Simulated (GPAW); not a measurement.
## PbO2 (Plattnerite): convergence and level of theory in optics

How far do the settings move the optical read-outs of PbO2 (Plattnerite)?

Method: DFT, PBE, plane-wave PAW (GPAW data sets), scalar-relativistic, RPA, optical limit, in GPAW 26.7.0.

Report form: the programs' logs are mostly left out.

## (1) The starting structure

The structure is tetragonal, space group P4_2/mnm (No. 136). The conventional cell has a = 4.958 Å, b = 4.958 Å, c = 3.388 Å, α = 90.00°, β = 90.00°, γ = 90.00°. Nearest to Pb lie 6 O at 2.15 to 2.17 Å. Nearest to O lie 3 Pb at 2.15 to 2.17 Å. Farther neighbours and most contacts between anions are not listed.

## (2) Ground state

First the ground state: is it a metal or has it a gap?

This step: DFT, PBE, plane-wave PAW (GPAW data sets), scalar-relativistic, ground state (GPAW 26.7.0).

Contents of gs.py:

```python
from ase import Atoms
from ase.dft.bandgap import bandgap
from gpaw import GPAW, PW, FermiDirac

atoms = Atoms(['Pb', 'Pb', 'O', 'O', 'O', 'O'],
              cell=[[4.95770000, 0.00000000, 0.00000000],
                    [0.00000000, 4.95770000, 0.00000000],
                    [0.00000000, 0.00000000, 3.38790000]],
              scaled_positions=[[0.50000000, 0.50000000, 0.50000000],
                                [0.00000000, 0.00000000, 0.00000000],
                                [0.80720000, 0.19280000, 0.50000000],
                                [0.69280000, 0.69280000, 0.00000000],
                                [0.19280000, 0.80720000, 0.50000000],
                                [0.30720000, 0.30720000, 0.00000000]],
              pbc=[True, True, True])
atoms.calc = GPAW(mode=PW(400), xc='PBE', kpts={'size': (5, 5, 7), 'gamma': True},
                  occupations=FermiDirac(0.05), maxiter=150, txt='gs.txt')
print('energy (eV)', atoms.get_potential_energy())
print('Fermi level (eV)', atoms.calc.get_fermi_level())
print('valence electrons', atoms.calc.get_number_of_electrons())
print('gap (eV)', bandgap(atoms.calc, output=None)[0])
print('direct gap (eV)', bandgap(atoms.calc, direct=True, output=None)[0])
atoms.calc.write('gs.gpw')
```

Command:

```bash
$ OMP_NUM_THREADS=1 python gs.py
```

Wall time 37 s (1 thread of Arm Neoverse V1, shared host); peak memory 0.18 GiB.

Read-outs, printed or worked out from the files:

| Quantity | Value |
| --- | --- |
| energy | -25.84 eV |
| Fermi energy | 5.333 eV |
| electrons | 52 |

There are states at the Fermi level within the smearing, so the occupations stay smeared and the carriers get a Drude term.

## (3) Bands for the response

The response needs many more empty bands than the density does.

This step: DFT, PBE, plane-wave PAW (GPAW data sets), scalar-relativistic, bands at fixed density (GPAW 26.7.0).

Contents of nscf.py:

```python
from ase.dft.bandgap import bandgap
from gpaw import GPAW, FermiDirac

calc = GPAW('gs.gpw').fixed_density(kpts={'size': (8, 8, 10), 'gamma': True}, nbands=66, convergence={'bands': 60},
                                    occupations=FermiDirac(0.05), txt='nscf.txt')
print('gap (eV)', bandgap(calc, output=None)[0])
print('direct gap (eV)', bandgap(calc, direct=True, output=None)[0])
calc.write('full.gpw', mode='all')
```

Command:

```bash
$ OMP_NUM_THREADS=1 python nscf.py
```

Elapsed: 6.4 min, on 1 thread; peak memory 0.41 GiB.

## (4) Dielectric function, RPA

Transitions between filled and empty bands, summed over the zone, give the optical response, so mesh, band count and broadening shape it.

The induced potential is part of this response.

This step: DFT, PBE, plane-wave PAW (GPAW data sets), scalar-relativistic, RPA, optical limit (GPAW 26.7.0).

Contents of df.py:

```python
from gpaw.response.df import DielectricFunction

df = DielectricFunction('full.gpw', frequencies={'type': 'nonlinear', 'domega0': 0.03, 'omega2': 8},
                        ecut=80,
                        eta=0.1,
                        nbands=60,
                        rate=0.1,
                        txt='df.txt')
for direction in ['x', 'z']:
    df.get_dielectric_function(xc='RPA', direction=direction, filename=f'df_{direction}.csv')
```

Command:

```bash
$ OMP_NUM_THREADS=1 python df.py
```

Run time: 76 s. Hardware: 1 thread; peak memory 0.69 GiB.

The Im ε has structure finer than the step of the table below, so its rows give means over 1 eV, whole bins alone (the curve runs from 0.305 to 24.8 eV). Peaks (eV: height): E ∥ x 0.8: 4.72, 1.9: 3.25, 4.2: 6.21, 7.8: 4.76, 13.8: 2.73; E ∥ z 0.9: 3.49, 1.6: 3.97, 2.2: 4.41, 3.1: 4.42, 4.2: 5.22, 5.5: 5.61, 7.6: 9.93.

Sum at mesh points, not converged in k. The Im ε by photon energy; means over each step:

| photon energy (eV) | E ∥ x | E ∥ z |
| --- | --- | --- |
| 1 | 3.17 | 2.97 |
| 2 | 2.97 | 3.46 |
| 3 | 2.57 | 3.69 |
| 4 | 5.25 | 4.67 |
| 5 | 3.98 | 4.46 |
| 6 | 2.74 | 3.81 |
| 7 | 2.93 | 6.91 |
| 8 | 4.02 | 6.39 |
| 9 | 2.78 | 3.51 |
| 10 | 2.20 | 1.94 |
| 11 | 1.94 | 1.84 |
| 12 | 1.82 | 2.40 |
| 13 | 2.40 | 1.73 |
| 14 | 2.35 | 1.67 |
| 15 | 1.85 | 1.56 |
| 16 | 1.51 | 1.61 |
| 17 | 1.18 | 1.31 |
| 18 | 0.967 | 0.957 |
| 19 | 0.880 | 0.760 |
| 20 | 0.762 | 0.554 |
| 21 | 0.698 | 0.611 |
| 22 | 0.833 | 0.726 |
| 23 | 0.859 | 0.731 |
| 24 | 0.699 | 0.568 |

## (5) Carrier damping, 0.01 eV

The carriers' scattering rate is a typed number in the Drude term.

df.py, as its differences from that of step 4:

```diff
@@ -6,5 +6,5 @@
                         nbands=60,
-                        rate=0.1,
+                        rate=0.01,
                         txt='df.txt')
-for direction in ['x', 'z']:
+for direction in ['x']:
     df.get_dielectric_function(xc='RPA', direction=direction, filename=f'df_{direction}.csv')
```

Command:

```bash
$ OMP_NUM_THREADS=1 python df.py
```

The job ended after 76 s (1 thread; peak memory 0.69 GiB).

The Im ε has structure finer than the step of the table below, so its rows give means over 0.5 eV, whole bins alone (the curve runs from 0.305 to 24.8 eV). Peaks (eV: height): base run 0.85: 4.72, 1.95: 3.25, 4.24: 6.21, 7.85: 4.76, 13.77: 2.73; carrier damping, 0.01 eV 0.85: 4.56, 1.95: 3.23, 4.24: 6.21, 7.85: 4.76, 13.77: 2.73.

The runs together. Table of Im ε by photon energy; means over each step:

| photon energy (eV) | base run | carrier damping, 0.01 eV |
| --- | --- | --- |
| 1.0 | 3.73 | 3.62 |
| 1.5 | 2.74 | 2.71 |
| 2.0 | 2.93 | 2.92 |
| 2.5 | 2.59 | 2.58 |
| 3.0 | 2.60 | 2.60 |
| 3.5 | 3.43 | 3.43 |
| 4.0 | 5.55 | 5.55 |
| 4.5 | 5.78 | 5.78 |
| 5.0 | 3.76 | 3.76 |
| 5.5 | 2.84 | 2.84 |
| 6.0 | 2.68 | 2.68 |
| 6.5 | 2.63 | 2.63 |
| 7.0 | 3.03 | 3.03 |
| 7.5 | 3.58 | 3.58 |
| 8.0 | 4.28 | 4.28 |
| 8.5 | 3.55 | 3.55 |
| 9.0 | 2.77 | 2.77 |
| 9.5 | 2.13 | 2.13 |
| 10.0 | 2.22 | 2.22 |
| 10.5 | 2.11 | 2.11 |
| 11.0 | 1.94 | 1.94 |
| 11.5 | 1.78 | 1.78 |
| 12.0 | 1.83 | 1.83 |
| 12.5 | 2.07 | 2.07 |
| 13.0 | 2.42 | 2.42 |
| 13.5 | 2.53 | 2.53 |
| 14.0 | 2.35 | 2.35 |
| 14.5 | 2.00 | 2.00 |
| 15.0 | 1.84 | 1.84 |
| 15.5 | 1.72 | 1.72 |
| 16.0 | 1.44 | 1.44 |
| 16.5 | 1.49 | 1.49 |
| 17.0 | 1.14 | 1.14 |
| 17.5 | 1.03 | 1.03 |
| 18.0 | 0.943 | 0.943 |
| 18.5 | 0.951 | 0.951 |
| 19.0 | 0.875 | 0.875 |
| 19.5 | 0.771 | 0.771 |
| 20.0 | 0.781 | 0.781 |
| 20.5 | 0.695 | 0.695 |
| 21.0 | 0.672 | 0.672 |
| 21.5 | 0.808 | 0.808 |
| 22.0 | 0.861 | 0.861 |
| 22.5 | 0.806 | 0.806 |
| 23.0 | 0.889 | 0.889 |
| 23.5 | 0.815 | 0.815 |
| 24.0 | 0.684 | 0.684 |
| 24.5 | 0.631 | 0.630 |

## (6) Broadening, 0.3 eV

Only the lines' width or shape changes, not the transitions.

df.py, as its differences from that of step 5:

```diff
@@ -4,5 +4,5 @@
                         ecut=80,
-                        eta=0.1,
+                        eta=0.3,
                         nbands=60,
-                        rate=0.01,
+                        rate=0.1,
                         txt='df.txt')
```

Command:

```bash
$ OMP_NUM_THREADS=1 python df.py
```

It took 71 s on 1 thread; peak memory 0.69 GiB.

The Im ε has structure finer than the step of the table below, so its rows give means over 0.5 eV, whole bins alone (the curve runs from 0.305 to 24.8 eV). Peaks (eV: height): base run 0.85: 4.72, 1.95: 3.25, 4.24: 6.21, 7.85: 4.76, 13.77: 2.73; broadening, 0.3 eV 4.29: 5.17, 7.85: 3.90, 13.69: 2.39.

The runs together. Table of Im ε by photon energy; means over each step:

| photon energy (eV) | base run | broadening, 0.3 eV |
| --- | --- | --- |
| 1.0 | 3.73 | 2.85 |
| 1.5 | 2.74 | 2.66 |
| 2.0 | 2.93 | 2.74 |
| 2.5 | 2.59 | 2.58 |
| 3.0 | 2.60 | 2.71 |
| 3.5 | 3.43 | 3.52 |
| 4.0 | 5.55 | 4.79 |
| 4.5 | 5.78 | 4.95 |
| 5.0 | 3.76 | 3.77 |
| 5.5 | 2.84 | 2.98 |
| 6.0 | 2.68 | 2.78 |
| 6.5 | 2.63 | 2.75 |
| 7.0 | 3.03 | 2.99 |
| 7.5 | 3.58 | 3.47 |
| 8.0 | 4.28 | 3.78 |
| 8.5 | 3.55 | 3.35 |
| 9.0 | 2.77 | 2.75 |
| 9.5 | 2.13 | 2.27 |
| 10.0 | 2.22 | 2.21 |
| 10.5 | 2.11 | 2.10 |
| 11.0 | 1.94 | 1.96 |
| 11.5 | 1.78 | 1.86 |
| 12.0 | 1.83 | 1.88 |
| 12.5 | 2.07 | 2.06 |
| 13.0 | 2.42 | 2.30 |
| 13.5 | 2.53 | 2.38 |
| 14.0 | 2.35 | 2.24 |
| 14.5 | 2.00 | 1.98 |
| 15.0 | 1.84 | 1.82 |
| 15.5 | 1.72 | 1.68 |
| 16.0 | 1.44 | 1.49 |
| 16.5 | 1.49 | 1.41 |
| 17.0 | 1.14 | 1.19 |
| 17.5 | 1.03 | 1.06 |
| 18.0 | 0.943 | 0.982 |
| 18.5 | 0.951 | 0.946 |
| 19.0 | 0.875 | 0.886 |
| 19.5 | 0.771 | 0.810 |
| 20.0 | 0.781 | 0.784 |
| 20.5 | 0.695 | 0.729 |
| 21.0 | 0.672 | 0.721 |
| 21.5 | 0.808 | 0.798 |
| 22.0 | 0.861 | 0.831 |
| 22.5 | 0.806 | 0.820 |
| 23.0 | 0.889 | 0.843 |
| 23.5 | 0.815 | 0.791 |
| 24.0 | 0.684 | 0.702 |
| 24.5 | 0.631 | 0.656 |

## (7) ALDA kernel

The adiabatic LDA kernel adds short-range exchange and correlation to the response; in crystals it binds no excitons.

This step: DFT, PBE, plane-wave PAW (GPAW data sets), scalar-relativistic, linear-response TDDFT with the ALDA kernel, optical limit (GPAW 26.7.0).

Contents of df.py:

```python
from gpaw.response.df import DielectricFunction

df = DielectricFunction('full.gpw', frequencies={'type': 'nonlinear', 'domega0': 0.03, 'omega2': 8},
                        ecut=80,
                        eta=0.1,
                        nbands=60,
                        rate=0.1,
                        txt='df.txt')
for direction in ['x']:
    df.get_dielectric_function(xc='ALDA', direction=direction, filename=f'df_{direction}.csv')
```

Command:

```bash
$ OMP_NUM_THREADS=1 python df.py
```

It took 79 s on 1 thread; peak memory 1.8 GiB.

The Im ε has structure finer than the step of the table below, so its rows give means over 1 eV, whole bins alone (the curve runs from 0.305 to 24.8 eV). Peaks (eV: height): base run 0.8: 4.72, 1.9: 3.25, 4.2: 6.21, 7.8: 4.76, 13.8: 2.73; ALDA kernel 0.8: 4.84, 1.9: 3.29, 4.2: 6.32, 7.8: 4.86, 13.8: 2.79.

The runs together. Table of Im ε by photon energy; means over each step:

| photon energy (eV) | base run | ALDA kernel |
| --- | --- | --- |
| 1 | 3.17 | 3.24 |
| 2 | 2.97 | 3.03 |
| 3 | 2.57 | 2.65 |
| 4 | 5.25 | 5.40 |
| 5 | 3.98 | 4.10 |
| 6 | 2.74 | 2.88 |
| 7 | 2.93 | 3.12 |
| 8 | 4.02 | 4.12 |
| 9 | 2.78 | 2.75 |
| 10 | 2.20 | 2.18 |
| 11 | 1.94 | 1.96 |
| 12 | 1.82 | 1.89 |
| 13 | 2.40 | 2.53 |
| 14 | 2.35 | 2.40 |
| 15 | 1.85 | 1.94 |
| 16 | 1.51 | 1.57 |
| 17 | 1.18 | 1.21 |
| 18 | 0.967 | 0.999 |
| 19 | 0.880 | 0.910 |
| 20 | 0.762 | 0.783 |
| 21 | 0.698 | 0.726 |
| 22 | 0.833 | 0.878 |
| 23 | 0.859 | 0.880 |
| 24 | 0.699 | 0.690 |

## (8) Summary of results

What this shows: The carriers' damping of 0.1 eV is typed, not computed; it shapes the response at the lowest energies. Spin-orbit coupling is left out although heavy atoms are present. The curves end at 25 eV, about where the summed bands run out. In this version of GPAW the matrix elements of the optical limit are incomplete, which can lower ε − 1 by up to a tenth where first-row anions or d states rule, and shift it by more in d metals. GPAW's carrier term has the form −ωp²/(ω + i·rate)², which damps like twice the rate and fails at low energy, so the curves leave the lowest energies out. In the base run the sum runs over mesh points 0.19 Å⁻¹ apart with no interpolation, so peaks are partly noise of the mesh, and the Drude plasma energy, a sum over the Fermi surface, isn't converged.

[Machine, clock and banner lines and Python warnings are left out of the logs.]

[Logs are printed without paths, hosts, clocks, repeated set-up lines and the standing remarks that a program may print on its own settings, such as how far it seeks lower states.]

[Hosts, paths, dates, database ids (printed as entryN), source tags and the programs' standing remarks are cut or masked in the printed files.]
